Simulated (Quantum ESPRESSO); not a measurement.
# Calculated records

```xyz
2
Lattice="-2.590 0.000 2.590 0.000 2.590 2.590 -2.590 2.590 0.000" Properties=species:S:1:pos:R:3 pbc="T T T" subject="MgS (Niningerite): zone-centre phonons" method="DFT PBEsol, scalar-relativistic, plane waves, GBRV ultrasoft pseudopotentials" program="Quantum ESPRESSO 7.5" settings_of_one_run="cutoff 55 Ry, 8×8×8 k-mesh, fixed occupations, response threshold 1.00e-18, field response on, q point (0, 0, 0)" notes="These are harmonic frequencies at zero temperature: anharmonic shifts and linewidths and thermal expansion are left out." space_group_after_relaxation="Fm-3m" volume_per_atom="17.4 Å³" gap_on_the_k_mesh="2.73 eV" highest_optical_zone_centre_mode_no_lo_to_term="243.0 cm⁻¹" highest_mode_moved_by_the_lo_to_term="397.1 cm⁻¹" mean_high_frequency_dielectric_constant="5.58" largest_born_charge_in_size_third_of_the_trace="2.32 e" mean_static_dielectric_constant="14.9" imaginary_optical_modes_at_the_zone_centre_no_q_mesh_in_this_session="none"
Mg    0.000    0.000    0.000
S    -2.590    2.590    2.590
```

```xyz
2
Lattice="-1.956 0.000 1.956 0.000 1.956 1.956 -1.956 1.956 0.000" Properties=species:S:1:pos:R:3 pbc="T T T" subject="LiF (Griceite): zone-centre phonons" method="DFT LDA, scalar-relativistic, plane waves, GBRV ultrasoft pseudopotentials" program="Quantum ESPRESSO 7.5" settings_of_one_run="cutoff 55 Ry, 12×12×12 k-mesh, fixed occupations, response threshold 1.00e-18, field response on, q point (0, 0, 0)" notes="These are harmonic frequencies at zero temperature: anharmonic shifts and linewidths and thermal expansion are left out." space_group_after_relaxation="Fm-3m" volume_per_atom="7.48 Å³" gap_on_the_k_mesh="9.64 eV" highest_optical_zone_centre_mode_no_lo_to_term="343.5 cm⁻¹" highest_mode_moved_by_the_lo_to_term="669.5 cm⁻¹" mean_high_frequency_dielectric_constant="2.11" largest_born_charge_in_size_third_of_the_trace="1.04 e" mean_static_dielectric_constant="8.02" imaginary_optical_modes_at_the_zone_centre_no_q_mesh_in_this_session="none"
Li    0.000    0.000    0.000
F    -1.956    1.956    1.956
```

Measured cost of this study's runs, whether or not they are used above (2 atoms), on shared hosts:

| program | run | level | formula | k-mesh | cutoff | hardware | runs | wall time |
| --- | --- | --- | --- | --- | --- | --- | --- | --- |
| Quantum ESPRESSO's pw.x | SCF | LDA | LiF | 8×8×8 | 55 Ry | 4 MPI ranks of Arm Neoverse V2 | 1 | 1.3 s |
| Quantum ESPRESSO's pw.x | cell relaxation | LDA | LiF | 10×10×10 | 66 Ry | 4 MPI ranks of Arm Neoverse V2 | 1 | 8.8 s |
| Quantum ESPRESSO's pw.x | SCF | LDA | LiF | 12×12×12 | 55 Ry | 4 MPI ranks of Arm Neoverse V2 | 5 | 2 to 2.2 s each |
| Quantum ESPRESSO's ph.x | phonons by linear response | LDA | LiF | 12×12×12 | 55 Ry | 4 MPI ranks of Arm Neoverse V2 | 5 | 21 to 24 s each |
| Quantum ESPRESSO's dynmat.x | zone-centre modes, IR and Raman | LDA | LiF | 12×12×12 | 55 Ry | 1 thread of Arm Neoverse V2 | 2 | 0.46 to 0.47 s each |
| Quantum ESPRESSO's pw.x | SCF | PBEsol | MgS | 6×6×6 | 55 Ry | 4 MPI ranks of Arm Neoverse V2 | 1 | 3.7 s |
| Quantum ESPRESSO's pw.x | cell relaxation | PBEsol | MgS | 8×8×8 | 66 Ry | 4 MPI ranks of Arm Neoverse V2 | 1 | 26 s |
| Quantum ESPRESSO's pw.x | SCF | PBEsol | MgS | 8×8×8 | 55 Ry | 4 MPI ranks of Arm Neoverse V2 | 6 | 5.3 to 7.3 s each |
| Quantum ESPRESSO's ph.x | phonons by linear response | PBEsol | MgS | 8×8×8 | 55 Ry | 4 MPI ranks of Arm Neoverse V2 | 5 | 84 to 93 s each |
| Quantum ESPRESSO's dynmat.x | zone-centre modes, IR and Raman | PBEsol | MgS | 8×8×8 | 55 Ry | 1 thread of Arm Neoverse V2 | 2 | 0.46 to 0.5 s each |

Each time is that of one step. Some steps read the files of earlier runs, which need not all be listed here.

[Host names and launcher messages were left out of these logs when they were recorded.]

[Logs are printed without paths, hosts, clocks, repeated set-up lines and the standing remarks that a program may print on its own settings, such as how far it seeks lower states.]

[Hosts, paths, dates, database ids (printed as entryN), source tags and the programs' standing remarks are cut or masked in the printed files.]
